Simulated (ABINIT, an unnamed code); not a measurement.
# Quasiparticle gap of NaCoO2 (P6_3/mmc) in ABINIT

How does a plane-wave GW calculation on NaCoO2 (P6_3/mmc) run from the first input to the gap?

Main program and level: ABINIT 10.8.3; LDA and many-body steps on it, plane waves.

### 1. The starting structure

Symmetry: P6_3/mmc, No. 194, hexagonal system. Conventional cell: a = 2.877 Å, b = 2.877 Å, c = 10.390 Å, α = 90.00°, β = 90.00°, γ = 120.00°. Na has 6 O at 2.31 Å nearest. Nearest to Co lie 6 O at 1.93 Å. O has 3 Co at 1.93 Å and 3 Na at 2.31 Å nearest. Farther neighbours and most contacts between anions are not listed.

Structure file:

```cif
data_structure
_symmetry_space_group_name_H-M 'P 1'
_symmetry_Int_Tables_number 1
_cell_length_a 2.8772
_cell_length_b 2.8772
_cell_length_c 10.3899
_cell_angle_alpha 90.000
_cell_angle_beta 90.000
_cell_angle_gamma 120.000
_cell_volume 74.49
loop_
_atom_site_label
_atom_site_type_symbol
_atom_site_fract_x
_atom_site_fract_y
_atom_site_fract_z
_atom_site_occupancy
Na1 Na 0.66667 0.33333 0.25000 1
Na2 Na 0.33333 0.66667 0.75000 1
Co3 Co 0.00000 0.00000 0.50000 1
Co4 Co 0.00000 0.00000 0.00000 1
O5 O 0.33333 0.66667 0.40482 1
O6 O 0.66667 0.33333 0.59518 1
O7 O 0.66667 0.33333 0.90482 1
O8 O 0.33333 0.66667 0.09518 1
```

The cell and positions are those that the Materials Project relaxed with its own functionals (PBE, PBE+U or r2SCAN), kept fixed.

### 2. Ground state

This step: ABINIT 10.8.3; DFT, LDA, plane waves, norm-conserving pseudopotentials.

The ground-state density comes first.

run.abi reads:

```
acell 3*1.0 Angstrom
rprim 
  2.877190663968 0.000000000007 0.000000000000
  -1.438595331990 2.491720206524 0.000000000000
  0.000000000000 0.000000000000 10.389859300000
ntypat 3
znucl 11 27 8
natom 8
typat 1 1 2 2 3 3 3 3
xred 
  0.666666666667 0.333333333333 0.250000000000
  0.333333333333 0.666666666667 0.750000000000
  -0.000000000000 -0.000000000000 0.500000000000
  -0.000000000000 -0.000000000000 0.000000000000
  0.333333333333 0.666666666667 0.404821040000
  0.666666666667 0.333333333333 0.595178960000
  0.666666666667 0.333333333333 0.904821040000
  0.333333333333 0.666666666667 0.095178960000
pp_dirpath "pseudos"
pseudos "Na.upf, Co.upf, O.upf"
ecut 42
ngkpt 9 9 2
nshiftk 1
shiftk 0 0 0
kptopt 1
chksymbreak 0
nband 46
occopt 1
tolvrs 1e-10
nstep 60
prtwf 0
optforces 0
optstress 0
indata_prefix "in"
outdata_prefix "out"
tmpdata_prefix "tmp"
```

Launch:

```bash
OMP_NUM_THREADS=1 mpirun -n 4 abinit run.abi > log
```

Numbers of over 12 decimals in the logs are rounded to 6 here.

Output:

```text
.Version 10.8.3 of ABINIT. v10.8.2 released Aug 2026.

 Symmetries : space group P6_3/m m c (#194); Bravais hP (primitive hexag.)
================================================================================
 Values of the parameters that define the memory need of the present run
     intxc =       0    ionmov =       0      iscf =       7    lmnmax =       6
     lnmax =       6     mgfft =     120  mpssoang =       3    mqgrid =    5728
     natom =       8  nloc_mem =       1    nspden =       1   nspinor =       1
    nsppol =       1      nsym =      24    n1xccc =    2501    ntypat =       3
    occopt =       1   xclevel =       1
-    mband =          46        mffmem =           1         mkmem =           6
       mpw =        6582          nfft =      122880          nkpt =          24
================================================================================
  Rough estimation (10% accuracy) of disk space for files :
================================================================================

--------------------------------------------------------------------------------
------------- Echo of variables that govern the present computation ------------
--------------------------------------------------------------------------------
 -outvars: echo values of preprocessed input variables --------
            acell      1.8897261259E+00  1.8897261259E+00  1.8897261259E+00 Bohr

      chksymbreak           0
             ecut      4.20000000E+01 Hartree
-          fftalg         312

              ixc       -1012
              kpt      0.00000000E+00  0.00000000E+00  0.00000000E+00
                       1.11111111E-01  0.00000000E+00  0.00000000E+00
                       2.22222222E-01  0.00000000E+00  0.00000000E+00
                       3.33333333E-01  0.00000000E+00  0.00000000E+00
                       4.44444444E-01  0.00000000E+00  0.00000000E+00
                       1.11111111E-01  1.11111111E-01  0.00000000E+00
                       2.22222222E-01  1.11111111E-01  0.00000000E+00
                       3.33333333E-01  1.11111111E-01  0.00000000E+00
                       4.44444444E-01  1.11111111E-01  0.00000000E+00
   [... 13 further rows ...]
                       3.33333333E-01  2.22222222E-01  5.00000000E-01
                       3.33333333E-01  3.33333333E-01  5.00000000E-01
         kptrlatt        9    0    0      0    9    0      0    0    2
          kptrlen      3.92679771E+01
P           mkmem           6
            natom           8
            nband          46
            ngfft          32      32     120
             nkpt          24
            nstep          60
             nsym          24
           ntypat           3
              occ      2.000000  2.000000  2.000000  2.000000  2.000000  2.000000
                       2.000000  2.000000  2.000000  2.000000  2.000000  2.000000
                       2.000000  2.000000  2.000000  2.000000  2.000000  2.000000
                       2.000000  2.000000  2.000000  2.000000  2.000000  2.000000
                       2.000000  2.000000  2.000000  2.000000  2.000000  2.000000
                       2.000000  2.000000  2.000000  2.000000  2.000000  2.000000
                       2.000000  2.000000  0.000000  0.000000  0.000000  0.000000
                       0.000000  0.000000  0.000000  0.000000
        optforces           0
        optstress           0
            prtwf           0
            rprim      2.8771906640E+00  7.0000000000E-12  0.0000000000E+00
[...]
spgroup         194

           tolvrs      1.00000000E-10

             xred      6.6666666667E-01  3.3333333333E-01  2.5000000000E-01
[...]
znucl       11.00000   27.00000    8.00000

================================================================================

 chkinp: Checking input parameters for consistency.

================================================================================
== DATASET  1 ==================================================================
-   mpi_nproc: 4, omp_nthreads: 1 (-1 if OMP is not activated)

--- !DatasetInfo
iteration_state: {dtset: 1, }
dimensions: {natom: 8, nkpt: 24, mband: 46, nsppol: 1, nspinor: 1, nspden: 1, mpw: 6582, }
cutoff_energies: {ecut:  42.0, pawecutdg:  -1.0, }
electrons: {nelect:   7.60000000E+01, charge:   0.00000000E+00, occopt:   1.00000000E+00, tsmear:   1.00000000E-02, }

 Real(R)+Recip(G) space primitive vectors, cartesian coordinates (Bohr,Bohr^-1):
 R(1)=  5.4371024  0.0000000  0.0000000  G(1)=  0.1839215  0.1061871  0.0000000
 R(2)= -2.7185512  4.7086688  0.0000000  G(2)=  0.0000000  0.2123743  0.0000000
 R(3)=  0.0000000  0.0000000 19.6339886  G(3)=  0.0000000  0.0000000  0.0509321
 Unit cell volume ucvol=  5.0265984E+02 bohr^3
 Angles (23,13,12)=  9.00000000E+01  9.00000000E+01  1.20000000E+02 degrees

 getcut: wavevector=  0.0000  0.0000  0.0000  ngfft=  32  32 120
         ecut(hartree)=     42.000   => boxcut(ratio)=   2.01740

--- Pseudopotential description ------------------------------------------------
- Na Generated using ONCVPSP code by D. R. Hamann
- 11.00000   9.00000  180309                  znucl, zion, pspdat
12 -1012 1 -1 1968                            pspcod,pspxc,lmax,lloc,mmax
     nproj     2     2     0
  pspatm : epsatm=    9.37365322
         --- l  ekb(1:nproj) -->
[...]
12 -1012 2 -1 926                             pspcod,pspxc,lmax,lloc,mmax
     nproj     2     2     1
  pspatm : epsatm=    6.27558587
         --- l  ekb(1:nproj) -->
[...]
2   -1.033686
 pspatm: atomic psp has been read  and splines computed

   6.20879259E+03                                ecore*ucvol(ha*bohr**3)
--------------------------------------------------------------------------------

_setup2: Arith. and geom. avg. npw (full set) are    6535.969    6535.935

================================================================================

--- !BeginCycle
iteration_state: {dtset: 1, }
solver: {iscf: 7, nstep: 60, nline: 4, wfoptalg: 0, }
tolerances: {tolvrs: 1.00E-10, }

     iter   Etot(hartree)      deltaE(h)  residm     vres2
 ETOT  1  -461.36828944547    -4.614E+02 3.184E-01 2.973E+03
 ETOT  2  -453.83416780754     7.534E+00 5.661E-02 4.330E+04
 ETOT  3  -462.87711099430    -9.043E+00 3.101E-02 7.222E+02
 ETOT  4  -462.96779018182    -9.068E-02 6.041E-02 3.042E+02
 ETOT  5  -462.98770866086    -1.992E-02 2.304E-02 1.153E+02
 ETOT  6  -463.00664129691    -1.893E-02 4.578E-03 2.285E+00
 ETOT  7  -463.00692221481    -2.809E-04 5.312E-03 2.450E-01
 ETOT  8  -463.00696933642    -4.712E-05 2.635E-03 2.650E-03
 ETOT  9  -463.00696970210    -3.657E-07 1.439E-03 7.773E-04
 ETOT 10  -463.00696980783    -1.057E-07 5.485E-04 5.297E-05
 ETOT 11  -463.00696981697    -9.143E-09 2.842E-04 2.105E-07
 ETOT 12  -463.00696981702    -4.792E-11 1.044E-04 2.934E-09
 ETOT 13  -463.00696981703    -1.234E-11 5.411E-05 7.573E-10
 ETOT 14  -463.00696981700     3.530E-11 1.979E-05 7.322E-12

 At SCF step   14       vres2   =  7.32E-12 < tolvrs=  1.00E-10 =>converged.

--- !ResultsGS
iteration_state: {dtset: 1, }
comment   : Summary of ground state results
lattice_vectors:
- [  5.4371024,   0.0000000,   0.0000000, ]
- [ -2.7185512,   4.7086688,   0.0000000, ]
- [  0.0000000,   0.0000000,  19.6339886, ]
lattice_lengths: [   5.43710,    5.43710,   19.63399, ]
lattice_angles: [ 90.000,  90.000, 120.000, ] # degrees, (23, 13, 12)
lattice_volume:   5.0265984E+02
convergence: {deltae:  3.530E-11, res2:  7.322E-12, residm:  1.979E-05, diffor:  0.000E+00, }
etotal    :  -4.63006970E+02
entropy   :   0.00000000E+00
fermie    :   2.39808820E-01
cartesian_stress_tensor: null
pressure_GPa: null
xred      :
- [  6.6667E-01,   3.3333E-01,   2.5000E-01, Na]
- [  3.3333E-01,   6.6667E-01,   7.5000E-01, Na]
- [  1.8504E-17,   1.8504E-17,   5.0000E-01, Co]
- [  1.8504E-17,   1.8504E-17,   8.3267E-17, Co]
- [  3.3333E-01,   6.6667E-01,   4.0482E-01,  O]
- [  6.6667E-01,   3.3333E-01,   5.9518E-01,  O]
- [  6.6667E-01,   3.3333E-01,   9.0482E-01,  O]
- [  3.3333E-01,   6.6667E-01,   9.5179E-02,  O]
cartesian_forces: null
force_length_stats: {min: null, max: null, mean: null, }

 Integrated electronic density in atomic spheres:
 ------------------------------------------------
 Atom  Sphere_radius  Integrated_density
[...]
================================================================================

 ----iterations are completed or convergence reached----

 Mean square residual over all n,k,spin=   22.672E-09; max=  19.786E-06
 reduced coordinates (array xred) for    8 atoms
[...]
0.000000000000      0.000000000000      0.000000000000
       0.333333333333      0.666666666667      0.404821040000
       0.666666666667      0.333333333333      0.595178960000
       0.666666666667      0.333333333333      0.904821040000
       0.333333333333      0.666666666667      0.095178960000
 rms dE/dt=  0.0000E+00; max dE/dt=  0.0000E+00; dE/dt below (all hartree)
    1       0.000000000000      0.000000000000      0.000000000000
    2       0.000000000000      0.000000000000      0.000000000000
    3       0.000000000000      0.000000000000      0.000000000000
    4       0.000000000000      0.000000000000      0.000000000000
    5       0.000000000000      0.000000000000      0.000000000000
    6       0.000000000000      0.000000000000      0.000000000000
    7       0.000000000000      0.000000000000      0.000000000000
    8       0.000000000000      0.000000000000      0.000000000000

 cartesian coordinates (angstrom) at end:
    1      1.438595     0.830573     2.597465
    2     -4e-12     1.661147     7.792394
    3      0.000000     0.000000     5.194930
    4      0.000000     0.000000     0.000000
    5     -4e-12     1.661147     4.206034
    6      1.438595     0.830573     6.183826
    7      1.438595     0.830573     9.400963
    8     -4e-12     1.661147     0.988896
 length scales=  1.889726125908  1.889726125908  1.889726125908 bohr
              =  1.000000000000  1.000000000000  1.000000000000 angstroms
 prteigrs : about to open file out_EIG
 Fermi (or HOMO) energy (hartree) =   0.23981   Average Vxc (hartree)=  -0.45814
 Eigenvalues (hartree) for nkpt=  24  k points:
 kpt#   1, nband= 46, wtk=  0.00617, kpt=  0.0000  0.0000  0.0000 (reduced coord)
  -3.23038   -3.23038   -1.89639   -1.89639   -1.89639   -1.89639   -1.89326   -1.89325
  -1.62987   -1.62987   -0.62486   -0.62342   -0.61586   -0.61586   -0.61586   -0.61586
  -0.49237   -0.48193   -0.43099   -0.41939   -0.01898    0.01228    0.03611    0.03611
   0.03654    0.03654    0.08923    0.14105    0.14917    0.14917    0.15055    0.15055
   0.19498    0.19498    0.19500    0.19500    0.22934    0.23725    0.30368    0.30368
   0.30476    0.30476    0.36475    0.42250    0.48873    0.53443
 prteigrs : prtvol=0 or 1, do not print more k-points.

--- !EnergyTerms
iteration_state     : {dtset: 1, }
comment             : Components of total free energy in Hartree
kinetic             :  2.35061934348301E+02
hartree             :  1.49581905966384E+02
xc                  : -8.54607208075319E+01
Ewald energy        : -2.69343905762781E+02
psp_core            :  1.23518772610861E+01
local_psp           : -4.26543917579964E+02
non_local_psp       : -7.86541432424938E+01
total_energy        : -4.63006969816999E+02
total_energy_eV     : -1.25990614902716E+04
band_energy         : -4.91425106980646E+01

== END DATASET(S) ==============================================================
================================================================================

 -outvars: echo values of variables after computation  --------
           etotal     -4.6300696982E+02
            nband          46
             nkpt          24
          spgroup         194
 [... the other variables as echoed above ...]

 Calculation completed.
```

It took 96 s on 4 MPI ranks of Intel Xeon Platinum 8488C (Sapphire Rapids), shared host; peak memory 0.5 GiB.

This step gave:

- total energy: -12599.0615 eV
- gap: 0.6631 eV
- k of the valence top: 0.1111, 0.1111, 0
- k of the conduction bottom: 0.2222, 0, 0
- least direct gap: 0.6724 eV

The gap is indirect, with the least direct gap 0.009 eV higher.

(Continued in part 2 of 3.)

[Paths, hosts, dates, memory and timing lines, banners, echoed tables and standing remarks are left out of the program output.]

[Logs are printed without paths, hosts, clocks, repeated set-up lines and the standing remarks that a program may print on its own settings, such as how far it seeks lower states.]

[Runs of the session that timed out or met a known fault of the program may be left out.]

[Hosts, paths, dates, database ids (printed as entryN), source tags and the programs' standing remarks are cut or masked in the printed files.]

[G0W0 gaps are taken among the corrected bands and points alone; a level outside them can change the order at an edge.]

[Where the unnamed code stands beside ABINIT at settings called matched, ABINIT's density can come from a denser mesh and the files from another edition; pairs whose starting gaps differed by over 0.03 eV were left out, so agreement reads better than it is.]
